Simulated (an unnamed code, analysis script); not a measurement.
# Easy axis and orbital moments of MnTlO2

Wanted: the easy axis, the anisotropy energy and the orbital moments of MnTlO2, with the cost of each level.

Calculated with the unnamed code; RPBE with U = 4 eV on Mn d, PAW set soft_2 (files made for PBE).

### 1. The structure

The structure is trigonal, space group P-3m1 (No. 164). Conventional cell: a = 3.611 Å, b = 3.611 Å, c = 6.983 Å, α = 90.00°, β = 90.00°, γ = 120.00°. Mn has 6 O at 2.45 Å nearest. Nearest to Tl lie 6 O at 3.04 Å. O has 3 Mn at 2.45 Å nearest. Invented: TlCrTe2 (P-3m1) with Mn for Cr, O for Te. Farther neighbours and most contacts between anions are not listed.

Structure file:

```cif
data_structure
_symmetry_space_group_name_H-M 'P 1'
_symmetry_Int_Tables_number 1
_cell_length_a 3.6106
_cell_length_b 3.6106
_cell_length_c 6.9834
_cell_angle_alpha 90.000
_cell_angle_beta 90.000
_cell_angle_gamma 120.000
_cell_volume 78.84
loop_
_atom_site_label
_atom_site_type_symbol
_atom_site_fract_x
_atom_site_fract_y
_atom_site_fract_z
_atom_site_occupancy
Mn1 Mn 0.00000 0.00000 0.50000 1
Tl2 Tl 0.00000 0.00000 0.00000 1
O3 O 0.66667 0.33333 0.68330 1
O4 O 0.33333 0.66667 0.31670 1
```

The cell was made by swapping elements in a known structure type, so the compound is hypothetical in this form.

### 2. Starting state

A collinear run comes first: it shows whether moments survive, and how large they are.

input.yaml reads:

```yaml
crystal:
  lattice:
    - [3.610625, 0.0, 0.0]
    - [-1.805312, 3.126893, 0.0]
    - [0.0, 0.0, 6.983358]
  atoms:
    - { symbol: Mn, position: [0.0, 0.0, 0.5], spin: 4.5 }
    - { symbol: Tl, position: [0.0, 0.0, 0.0] }
    - { symbol: O, position: [0.66666667, 0.33333333, 0.68330262] }
    - { symbol: O, position: [0.33333333, 0.66666667, 0.31669738] }
magnetization:
  spin_polarized: true
kpoints:
  mp_grid: { grid: [6, 6, 3] }
hamiltonian:
  xc: rpbe
  hubbard: { sites: [{ species: Mn, l: d, u_eff: 4.0 }] }
scf:
  occupations: { method: gaussian, width: 0.02 }
  max_iter: 120
  convergence: { dr2_threshold: 1.0e-08 }
```

Launch:

```console
dft run input.yaml --threads 1 --pin off --max-ram 3072MiB --backend cpu --events-out ev --progress --plain --runs-dir out
```

Numbers of over 12 decimals in the logs are rounded to 6 here.

Log:

```text
Mn: projections on atomic orbitals take those of the free atom [Ne] 3s2 3p6 3d5 4s2, of charge +0.00 (hamiltonian.pseudopotentials.projection_atoms); the dataset's partial waves leave at most 9.0e-7 of an orbital's norm unspanned inside its sphere
Tl: projections on atomic orbitals take those of the free atom [Xe 4f14] 5d10 6s2 6p1, of charge +0.00 (hamiltonian.pseudopotentials.projection_atoms); the dataset's partial waves leave at most 3.0e-5 of an orbital's norm unspanned inside its sphere
O: projections on atomic orbitals take those of the free atom [He] 2s2 2p4, of charge +0.00 (hamiltonian.pseudopotentials.projection_atoms); the dataset's partial waves leave at most 1.9e-8 of an orbital's norm unspanned inside its sphere
Engine: dft, aarch64-unknown-linux-gnu
Pseudopotentials: kind: paw
Pseudopotential: Mn, paw, valence charge 15, recommended cutoff 420 eV (normal), Mn.paw
Pseudopotential: Tl, paw, valence charge 13, recommended cutoff 420 eV (normal), Tl.paw
Pseudopotential: O, paw, valence charge 6, recommended cutoff 420 eV (normal), O.paw
Functional definition: RPBE
  parameter kappa = 0.804
  parameter beta = 0.066725
  exchange = rpbe_x(kappa = kappa, mu = beta*pi^2/3)
  correlation = pbe_c(beta = beta)
Crystal: 4 atoms, lattice volume = 78.842 Å³
Basis set: ecut = 420 eV, 1535 PW (Γ)
Bands: 27, of which v1, the nominal top of the filled ones, is band 20 counted from 1 (19 counted from 0)
Symmetry: 12 space group operations
Space group: P-3m1 (ITA 164), of the structure as read, at distance tolerance 4.3e-5 Å
Magnetic group: BNS 164.85 (UNI 1315), of the structure as read, at distance tolerance 4.3e-5 Å
k-points: 17 of 108
Non-local potential: Mn, projectors of the file, l = 0: 3, l = 1: 2, l = 2: 3, l = 3: 1
Non-local potential: Tl, projectors of the file, l = 0: 2, l = 1: 2, l = 2: 2, l = 3: 1
Non-local potential: O, projectors of the file, l = 0: 2, l = 1: 2, l = 2: 1
PAW form: soft (Blöchl's): semilocal exchange-correlation on the pseudo side does not see the compensation charge
PAW frozen core: Mn, regenerated for the run's functional, and the local potential with it (the file was generated under x = pbe(κ = 0.804, μ = 0.219515), c = pbe(β = 0.066725))
PAW frozen core: Tl, regenerated for the run's functional, and the local potential with it (the file was generated under x = pbe(κ = 0.804, μ = 0.219515), c = pbe(β = 0.066725))
PAW frozen core: O, regenerated for the run's functional, and the local potential with it (the file was generated under x = pbe(κ = 0.804, μ = 0.219515), c = pbe(β = 0.066725))
PAW one-centre angular grid: Mn, 590 points (default); XC on 64 Gauss nodes
PAW one-centre angular grid: Tl, 590 points (default); XC on 64 Gauss nodes
PAW one-centre angular grid: O, 110 points (default); XC on 64 Gauss nodes
Initial density: superposition of atomic densities (chi_scale 0.1, normalization cell, long waves kept (reshape's long-wave potential 0.61 eV rms))
Starting moments: Σ|m| = 4.5 μB on 1 of 4 sites
Initial wavefunctions: pseudopotential atomic-orbital guess
Functional: x = rpbe, c = pbe(β = 0.066725)
SCF iter   1: F=—  HF=-16499.723380 eV  |F-HF|=—  |Δ(HF+E_count)|=         —  Δρ=8.56e-2 (↑8.56e-2 ↓6.86e-2)  dr2=1.89e1  dr2_m=1.17e-1  M=4.139 μB ∫|m|=4.720 μB  β_m=1.00  ethr=3.10e-3  ⟨swp⟩=5.3  Hψ=3528  notcnv=0
preconditioner: auto → Resta (q_TF=auto, 2.437 Å⁻¹)  ε∞=5.6  [insulator: Δε(μ)=0.023 eV  Ē_g=10.983 eV  σ=0.020 eV  W_gap=0.58  n_scr=22 (ndim 8)  ℏωp=23.7 eV  f_vac=0.007  D(μ)=2.85/eV (n_scr^D=22)  ε∞_Penn≈5.6]
spin=Collinear: Resta preconditioning applied to the charge; magnetization (m = ρ↑ − ρ↓) channel mixes plain (no charge-response kernel on spin).
SCF iter   2: F=—  HF=-16497.536954 eV  |F-HF|=—  |Δ(HF+E_count)|=    2.19e0  Δρ=2.62e-2 (↑2.06e-2 ↓2.62e-2)  dr2=8.14e-1  dr2_m=2.75e-1  M=4.000 μB ∫|m|=5.427 μB  β_m=1.00  ethr=3.10e-3  ⟨swp⟩=3.0  Hψ=2246  notcnv=0  defer=41
SCF iter   3: F=—  HF=-16497.499890 eV  |F-HF|=—  |Δ(HF+E_count)|=   3.71e-2  Δρ=9.82e-3 (↑9.60e-3 ↓9.82e-3)  dr2=4.12e-1  dr2_m=1.22e-2  M=4.000 μB ∫|m|=5.613 μB  β_m=1.00  ethr=2.04e-3  ⟨swp⟩=2.0  Hψ=1381  notcnv=0  defer=45
SCF iter   4: F=—  HF=-16497.553791 eV  |F-HF|=—  |Δ(HF+E_count)|=   5.39e-2  Δρ=4.97e-3 (↑4.97e-3 ↓3.43e-3)  dr2=3.53e-2  dr2_m=1.60e-3  M=4.000 μB ∫|m|=5.685 μB  β_m=0.30  ethr=1.03e-3  ⟨swp⟩=2.1  Hψ=1657  notcnv=0  defer=47
Mixer restart at iter 4: flushing history
spin-set hold released at iteration 4 (site moments contracting): the magnetisation degrees of freedom join the quasi-Newton model from the next iteration; the mixer history was flushed
SCF iter   5: F=—  HF=-16497.607957 eV  |F-HF|=—  |Δ(HF+E_count)|=   5.42e-2  Δρ=2.84e-3 (↑2.84e-3 ↓2.48e-3)  dr2=1.46e-2  dr2_m=1.53e-3  M=4.000 μB ∫|m|=5.703 μB  β_m=0.59  ethr=8.83e-5  ⟨swp⟩=2.4  Hψ=1358  notcnv=0  defer=48
SCF iter   6: F=—  HF=-16497.673452 eV  |F-HF|=—  |Δ(HF+E_count)|=   6.55e-2  Δρ=4.00e-3 (↑4.00e-3 ↓1.27e-3)  dr2=1.69e-2  dr2_m=1.74e-3  M=4.000 μB ∫|m|=5.772 μB  β_m=0.53  ethr=3.65e-5  ⟨swp⟩=2.1  Hψ=1648  notcnv=0  defer=48
SCF iter   7: F=—  HF=-16497.674164 eV  |F-HF|=—  |Δ(HF+E_count)|=   7.12e-4  Δρ=9.76e-4 (↑9.71e-4 ↓9.76e-4)  dr2=8.97e-4  dr2_m=5.65e-4  M=4.000 μB ∫|m|=5.785 μB  β_m=0.77  ethr=3.65e-5  ⟨swp⟩=2.3  Hψ=1479  notcnv=0  defer=46
SCF iter   8: F=—  HF=-16497.675771 eV  |F-HF|=—  |Δ(HF+E_count)|=   1.61e-3  Δρ=2.39e-4 (↑2.39e-4 ↓1.49e-4)  dr2=5.48e-5  dr2_m=1.76e-5  M=4.000 μB ∫|m|=5.804 μB  β_m=0.86  ethr=2.24e-6  ⟨swp⟩=2.0  Hψ=1633  notcnv=0  defer=46
SCF iter   9: F=—  HF=-16497.675921 eV  |F-HF|=—  |Δ(HF+E_count)|=   1.50e-4  Δρ=1.13e-4 (↑1.13e-4 ↓7.33e-5)  dr2=2.03e-5  dr2_m=1.67e-6  M=4.000 μB ∫|m|=5.808 μB  β_m=0.80  ethr=1.37e-7  ⟨swp⟩=2.0  Hψ=1629  notcnv=0  defer=46
SCF iter  10: F=—  HF=-16497.675935 eV  |F-HF|=—  |Δ(HF+E_count)|=   1.42e-5  Δρ=5.28e-5 (↑5.28e-5 ↓3.26e-5)  dr2=2.86e-6  dr2_m=6.50e-7  M=4.000 μB ∫|m|=5.808 μB  β_m=0.90  ethr=5.09e-8  ⟨swp⟩=2.0  Hψ=1517  notcnv=0  defer=46
SCF iter  11: F=—  HF=-16497.675944 eV  |F-HF|=—  |Δ(HF+E_count)|=   8.53e-6  Δρ=1.01e-5 (↑9.24e-6 ↓1.01e-5)  dr2=1.89e-7  dr2_m=3.71e-8  M=4.000 μB ∫|m|=5.808 μB  β_m=0.95  ethr=7.14e-9  ⟨swp⟩=2.0  Hψ=1412  notcnv=0  defer=46
SCF iter  12: F=—  HF=-16497.675944 eV  |F-HF|=—  |Δ(HF+E_count)|=   7.99e-7  Δρ=3.85e-6 (↑3.85e-6 ↓2.63e-6)  dr2=2.23e-8  dr2_m=2.88e-9  M=4.000 μB ∫|m|=5.808 μB  β_m=0.97  ethr=4.71e-10  ⟨swp⟩=2.0  Hψ=1497  notcnv=0  defer=46
SCF iter  13: F=-16497.675945 eV  HF=-16497.675945 eV  |F-HF|=4.55e-10  |Δ(HF+E_count)|=   4.04e-8  Δρ=1.55e-6 (↑1.55e-6 ↓4.05e-7)  dr2=1.86e-9  dr2_m=3.93e-10  M=4.000 μB ∫|m|=5.808 μB  ethr=2.50e-11  ⟨swp⟩=3.0  Hψ=1949  notcnv=0
SCF 1 converged in 13 iterations: F = -16497.675945 eV  dr2 = 1.86e-9
  greatest PAW one-centre occupation: 1.003 electrons in one spin orbital (limit 2), on the Mn atom at site 0 (counted from 0), in its partial waves of l = 1
SCF converged after 13 iterations
Magnetization: 4.0000 μB (22.0000 up, 18.0000 down)
Absolute magnetization: 5.8015 μB (∫|ρ↑−ρ↓|, with the PAW one-centre terms)
Spin contamination: 0.7445 ħ² per cell (⟨S²⟩ above its minimum at these occupations)
Per-site moments (μB) at R_I (Å): [(4.417659, 1.009076), (-0.00375699, 1.253672), (-0.434003, 1.009076), (-0.434003, 1.009076)]
Free energy (F): -16497.675945 eV
Harris-Foulkes:  -16497.675945 eV  (|F-HF|=4.55e-10)
Internal energy: -16497.674758 eV  (E = F + TS)
E sigma→0 (E₀):  -16497.675351 eV
Entropy (-TS):   -0.001187 eV (-0.297 meV/atom)
Fermi energy:    5.855315 eV
--- Per-component energies (eV) ---
  E_band       = -428.358992
  E_kinetic    = 963.703989
  E_local      = -4322.389422  (includes V_loc(G=0)·N_el)
  E_nonlocal   = 663.512011
  E_hartree    = 1693.297472
  E_xc         = -485.578534
  E_vxc        = -464.497707  (∫ρ·V_xc dr)
  E_hubbard    = 0.556507  (on-site DFT+U / exact-exchange correction)
  E_vhub       = -9.064377  (the Hubbard potential's part of the band-sum identity)
  E_paw        = -11805.701945  (= ΣΔE_a)
  E_vpaw       = -646.224600  (= ΣTr[D̂ρ^β])
  E_aug_tail   = 0.004566  (compensation charges beyond the density's cutoff)
  E_ewald      = -3205.086929
  E_core_change = 0.007528  (= ΣΔE_core)
  E_smearing   = -0.001187  (= −TS)
  E_closure    = -0.000000  (closes the sum)
  Σ components = -16497.675945   (vs F -16497.675945, Δ=0.00e0)
Occupation matrices written to <dir>
```

Wall time 11 s (1 thread of Arm Neoverse N1, shared host); peak memory 0.38 GiB.

Reading the cycles: dr2 is the Hartree energy of the density residual (eV), the measure of convergence; HF is the Harris–Foulkes estimate of the energy, which meets the free energy F at convergence.

Spin moment in the atom's sphere by atom:

```csv
atom,spin moment in the atom's sphere (μB)
Mn1,4.42
Tl2,0.00
O3,-0.43
O4,-0.43
```

Tables count atoms from 1; parts of the log count from 0.

The run ends ferromagnetic on the main sites, with smaller opposed moments on others, with a net moment of 4 μB a cell. With one Mn atom carrying the moment, parallel order of its images is forced by the cell, not found.

### 3. Mesh refined

Levels at the Fermi energy are partly filled, so moments and energy differences can hang on the k-mesh, and the state is solved again on a denser one.

input.yaml, the sections that differ from step 2:

```yaml
crystal:
  lattice:
    - [3.610625, 0.0, 0.0]
    - [-1.805312, 3.126893, 0.0]
    - [0.0, 0.0, 6.983358]
  atoms:
    - { symbol: Mn, position: [0.0, 0.0, 0.5], spin: 4.42 }
    - { symbol: Tl, position: [0.0, 0.0, 0.0] }
    - { symbol: O, position: [0.66666667, 0.33333333, 0.68330262] }
    - { symbol: O, position: [0.33333333, 0.66666667, 0.31669738] }
kpoints:
  mp_grid: { grid: [12, 12, 6] }
basis:
  ecutwfc: 420.0
checkpoint:
  read: start
  write: ck
  compress: false
  write_wavefunctions: false
  write_every: 100000
# magnetization, hamiltonian, scf: as in step 2
```

Log:

```text
[...]
Absolute magnetization: 5.7984 μB (∫|ρ↑−ρ↓|, with the PAW one-centre terms)
[...]
Per-site moments (μB) at R_I (Å): [(4.418439, 1.009076), (-0.00704091, 1.253672), (-0.432031, 1.009076), (-0.432031, 1.009076)]
Free energy (F): -16497.670839 eV
[...]
Internal energy: -16497.670281 eV  (E = F + TS)
E sigma→0 (E₀):  -16497.670560 eV
Entropy (-TS):   -0.000558 eV (-0.140 meV/atom)
Fermi energy:    5.866225 eV
[...]
Occupation matrices written to <dir>
[key lines of the parts left out:]
SCF converged after 8 iterations
Magnetization: 4.0000 μB (22.0000 up, 18.0000 down)
```

Elapsed: 36 s, on 1 thread; peak memory 0.63 GiB.

Spin moment in the atom's sphere by atom:

| atom | spin moment in the atom's sphere (μB) |
| --- | --- |
| Mn1 | 4.42 |
| Tl2 | -0.01 |
| O3 | -0.43 |
| O4 | -0.43 |

The run ends ferromagnetic on the main sites, with smaller opposed moments on others, with a net moment of 4 μB a cell, against 4 μB on the first mesh.

The folder named start holds the saved collinear state.

### 4. Moments along [001], mesh 8×8×4

Spin–orbit coupling ties the moments to the lattice. One self-consistent run is made for each direction, alike in all else, and the energies are subtracted.

input.yaml, the sections that differ from step 3:

```yaml
crystal:
  lattice:
    - [3.610625, 0.0, 0.0]
    - [-1.805312, 3.126893, 0.0]
    - [0.0, 0.0, 6.983358]
  atoms:
    - { symbol: Mn, position: [0.0, 0.0, 0.5], spin: 4.42, spin_axis: [0.0, 0.0, 1.0] }
    - { symbol: Tl, position: [0.0, 0.0, 0.0] }
    - { symbol: O, position: [0.66666667, 0.33333333, 0.68330262] }
    - { symbol: O, position: [0.33333333, 0.66666667, 0.31669738] }
kpoints:
  mp_grid: { grid: [8, 8, 4] }
hamiltonian:
  xc: rpbe
  hubbard: { sites: [{ species: Mn, l: d, u_eff: 4.0 }] }
  noncollinear_xc: locally_collinear
magnetization:
  noncollinear: true
  spin_orbit: true
output:
  hubbard: { sites: [{ species: Mn, l: d }] }
  write_density: true
  write_potential: true
  elf: true
  volumetric_format: npy
# scf, basis, checkpoint: as in step 3
```

Log:

```text
Warning: checkpoint.read: spin treatment differs: saved collinear, current noncollinear; the saved charge density seeds this run and the saved magnetisation is carried along the axis that this deck's starting moments share; the saved density holds an absolute magnetisation of 5.8e0 μB; saved orbitals are not carried; the saved PAW projector densities are carried along that axis; the saved DFT+U occupations are carried along that axis
[...]
Crystal: 4 atoms, lattice volume = 78.842 Å³
Basis set: ecut = 420 eV, 1535 PW (Γ)
Bands: 48, of which v1, the nominal top of the filled ones, is band 40 counted from 1 (39 counted from 0)
Symmetry: 6 space group operations + 6 with time reversal
[...]
k-points: 35 of 256 (time reversal used)
Projection manifold: j_resolved (fully-relativistic pseudo-atomic orbitals)
[...]
SCF iter   1: F=—  HF=-16533.444806 eV  |F-HF|=—  |Δ(HF+E_count)|=         —  Δρ=3.72e-3  dr2=8.09e-3  dr2_m=6.69e-5  ethr=1.87e-5  |M|=4.00e0 ∫|m|=5.82e0 μB  |m|>n=0.0e0 m-floor=0.0e0 τ_xc=1.3e-32  β_m=0.30  ⟨swp⟩=2.5  Hψ=9763  notcnv=0
[...]
spin=Noncollinear: Resta preconditioning applied to the charge; magnetization (m_x, m_y, m_z) channels mix plain (no charge-response kernel on spin).
SCF iter   2: F=—  HF=-16533.443501 eV  |F-HF|=—  |Δ(HF+E_count)|=   1.30e-3  Δρ=2.40e-3  dr2=3.07e-3  dr2_m=3.43e-5  ethr=1.87e-5  |M|=4.00e0 ∫|m|=5.82e0 μB  |m|>n=0.0e0 m-floor=0.0e0 τ_xc=2.6e-20  β_m=0.54  ⟨swp⟩=2.1  Hψ=1947  notcnv=0
[...]
SCF iter   9: F=-16533.443011 eV  HF=-16533.443011 eV  |F-HF|=3.52e-8  |Δ(HF+E_count)|=   2.88e-8  Δρ=2.12e-6  dr2=3.43e-10  dr2_m=1.18e-9  ethr=8.78e-12  |M|=4.00e0 ∫|m|=5.82e0 μB  |m|>n=0.0e0 m-floor=0.0e0 τ_xc=2.0e-19  ⟨swp⟩=1.0  Hψ=4988  notcnv=0
SCF 1 converged in 9 iterations: F = -16533.443011 eV  dr2 = 3.43e-10
[...]
SCF converged after 9 iterations
Stability not checked: this state was not tested for a lower state beside it, because this non-collinear magnet's GGA is evaluated by the locally collinear projection, under which the energy is not smooth in the magnetisation (locally_collinear_gga; see scf.lower_state_search)
an eigenvalue changed by more than its tolerance at an iteration that met the thresholds in force, so the SCF went on 1 time: the last check found none over its tolerance
Magnetization: |M| = 3.9950 μB,  M = (+0.0000, -0.0000, +3.9950) μB
Absolute magnetization: 5.8090 μB (∫|m|, with the PAW one-centre terms)
  site 0: m = (+0.0000, -0.0000, +4.4171) μB, |m| = 4.4171 μB  (R = 1.01 Å)
  site 1: m = (-0.0000, +0.0000, -0.0054) μB, |m| = 0.0054 μB  (R = 1.25 Å)
  site 2: m = (-0.0000, +0.0000, -0.4364) μB, |m| = 0.4364 μB  (R = 1.01 Å)
  site 3: m = (-0.0000, +0.0000, -0.4364) μB, |m| = 0.4364 μB  (R = 1.01 Å)
Free energy (F): -16533.443011 eV
[...]
Internal energy: -16533.442813 eV  (E = F + TS)
E sigma→0 (E₀):  -16533.442912 eV
Entropy (-TS):   -0.000198 eV (-0.050 meV/atom)
Fermi energy:    5.850583 eV
[...]
--- Hubbard shell moments (per corrected site; Tr N, ν in electrons; μ in μ_B) ---
  shell 0: Tr N=5.0888  μ_S=(-0.0000, +0.0000, +4.7071)  μ_L=(+0.0000, -0.0000, -0.0006)  μ=(+0.0000, -0.0000, +4.7064)  ν=0.0305 along (-0.000, -0.000, +1.000)
--- Band table (eV; the first three rows and the last of 35) ---
  k-point 0: bands = [... 36 lower, 4.6912, 5.3170, 5.3467, 6.0205, 6.0276, 8.9822, 9.0955, 9.7329, ... 4 higher]
  k-point 1: bands = [... 36 lower, 5.2865, 5.3379, 5.3642, 6.0037, 6.0139, 8.0002, 8.2634, 10.0780, ... 4 higher]
  k-point 2: bands = [... 36 lower, 5.3653, 5.3823, 5.9857, 5.9866, 5.9996, 7.1796, 7.6576, 10.0723, ... 4 higher]
  k-point 34: bands = [... 36 lower, 4.2881, 4.9021, 5.2622, 5.5939, 5.7594, 7.7509, 7.8105, 9.3915, ... 4 higher]
Occupation matrices written to <dir>
--- Occupation matrices: 1 shell (run DFT+U table (all-electron-ortho-atomic); ε = 2.57e-3) ---
  Mn0 d_3D: site group D3d (-3m)
  Mn0 d_3D spinor Tr n = 5.0888  λ = 0.017 0.017 0.017 0.070 0.070 0.952 0.954 0.996 0.998 0.998  [3× z2 0.33 (T2g 1.00) E1/2g(0.67) | 2× xz 0.29 (Eg 0.99) E1/2g(0.50) | 2× xz 0.30 (Eg 1.00) E1/2g(0.50) | 3× z2 0.33 (T2g 1.00) E1/2g(0.67)]
  Tr n, λ and their labels are of the run-group-symmetrised matrices; stabiliser: 12 of 24 elements of G0×{1,Θ} (closed), max defect 2.6e-15 at τ = 5.5e-4
```

Run time: 1.8 min. Hardware: 1 thread; peak memory 0.8 GiB.

It ends ferromagnetic, with 4.42 μB on the largest site.

Orbital moment of the d or f shell by atom:

```csv
atom,x (μB),y (μB),z (μB),size
Mn1,0.0000,0.0000,-0.0006,0.0006
```

### 5. Moments along [100], mesh 8×8×4

Changes to input.yaml since step 4:

```diff
@@ -6,3 +6,3 @@
   atoms:
-    - { symbol: Mn, position: [0.0, 0.0, 0.5], spin: 4.42, spin_axis: [0.0, 0.0, 1.0] }
+    - { symbol: Mn, position: [0.0, 0.0, 0.5], spin: 4.42, spin_axis: [1.0, 0.0, 0.0] }
     - { symbol: Tl, position: [0.0, 0.0, 0.0] }
@@ -27,6 +27,2 @@
   hubbard: { sites: [{ species: Mn, l: d }] }
-  write_density: true
-  write_potential: true
-  elf: true
-  volumetric_format: npy
 checkpoint:
```

Log:

```text
[...]
Crystal: 4 atoms, lattice volume = 78.842 Å³
Basis set: ecut = 420 eV, 1535 PW (Γ)
Bands: 48, of which v1, the nominal top of the filled ones, is band 40 counted from 1 (39 counted from 0)
Symmetry: 4 space group operations
[...]
k-points: 78 of 256
Projection manifold: j_resolved (fully-relativistic pseudo-atomic orbitals)
[...]
k-point 1: bands = [... 36 lower, 5.2810, 5.3513, 5.3557, 6.0088, 6.0089, 8.0003, 8.2634, 10.0676, ... 4 higher]
  k-point 2: bands = [... 36 lower, 5.3702, 5.3735, 5.9867, 5.9926, 5.9927, 7.1799, 7.6574, 10.0632, ... 4 higher]
  k-point 77: bands = [... 36 lower, 4.4700, 4.7976, 4.8627, 5.6126, 5.9786, 8.1657, 8.2199, 9.6875, ... 4 higher]
Occupation matrices written to <dir>
[...]
Mn0 d_3D: site group D3d (-3m)
[...]
[key lines of the parts left out:]
SCF converged after 9 iterations
Magnetization: |M| = 3.9948 μB,  M = (+3.9948, -0.0000, -0.0000) μB
Free energy (F): -16533.442865 eV
Fermi energy:    5.849109 eV
```

Wall time 3.5 min (1 thread); peak memory 1.1 GiB.

It ends ferromagnetic, with 4.42 μB on the largest site.

### 6. Moments along [120], mesh 8×8×4

Changes to input.yaml since step 5:

```diff
@@ -6,3 +6,3 @@
   atoms:
-    - { symbol: Mn, position: [0.0, 0.0, 0.5], spin: 4.42, spin_axis: [1.0, 0.0, 0.0] }
+    - { symbol: Mn, position: [0.0, 0.0, 0.5], spin: 4.42, spin_axis: [0.0, 1.0, 0.0] }
     - { symbol: Tl, position: [0.0, 0.0, 0.0] }
```

Log:

```text
[...]
Crystal: 4 atoms, lattice volume = 78.842 Å³
Basis set: ecut = 420 eV, 1535 PW (Γ)
Bands: 48, of which v1, the nominal top of the filled ones, is band 40 counted from 1 (39 counted from 0)
Symmetry: 2 space group operations + 2 with time reversal
[...]
k-points: 78 of 256 (time reversal used)
[...]
k-point 1: bands = [... 36 lower, 5.2810, 5.3513, 5.3557, 6.0088, 6.0089, 8.0003, 8.2633, 10.0676, ... 4 higher]
  k-point 2: bands = [... 36 lower, 5.3702, 5.3735, 5.9867, 5.9926, 5.9927, 7.1799, 7.6573, 10.0632, ... 4 higher]
  k-point 77: bands = [... 36 lower, 4.4704, 4.7976, 4.8628, 5.6127, 5.9788, 8.1499, 8.2362, 9.6742, ... 4 higher]
Occupation matrices written to <dir>
[...]
Mn0 d_3D: site group D3d (-3m)
[...]
[key lines of the parts left out:]
SCF converged after 9 iterations
Magnetization: |M| = 3.9948 μB,  M = (+0.0000, +3.9948, +0.0000) μB
Free energy (F): -16533.442865 eV
Fermi energy:    5.849113 eV
```

It took 3.5 min on 1 thread; peak memory 1.1 GiB.

It ends ferromagnetic, with 4.42 μB on the largest site.

(Continued in part 2 of 2.)

[Logs and program files are shortened in this print: banners, set-up blocks, solver, clock and traceback lines can be left out without a mark of their own.]

[Logs are printed without paths, hosts, clocks, repeated set-up lines and the standing remarks that a program may print on its own settings, such as how far it seeks lower states.]

[Hosts, paths, dates, database ids (printed as entryN), source tags and the programs' standing remarks are cut or masked in the printed files.]
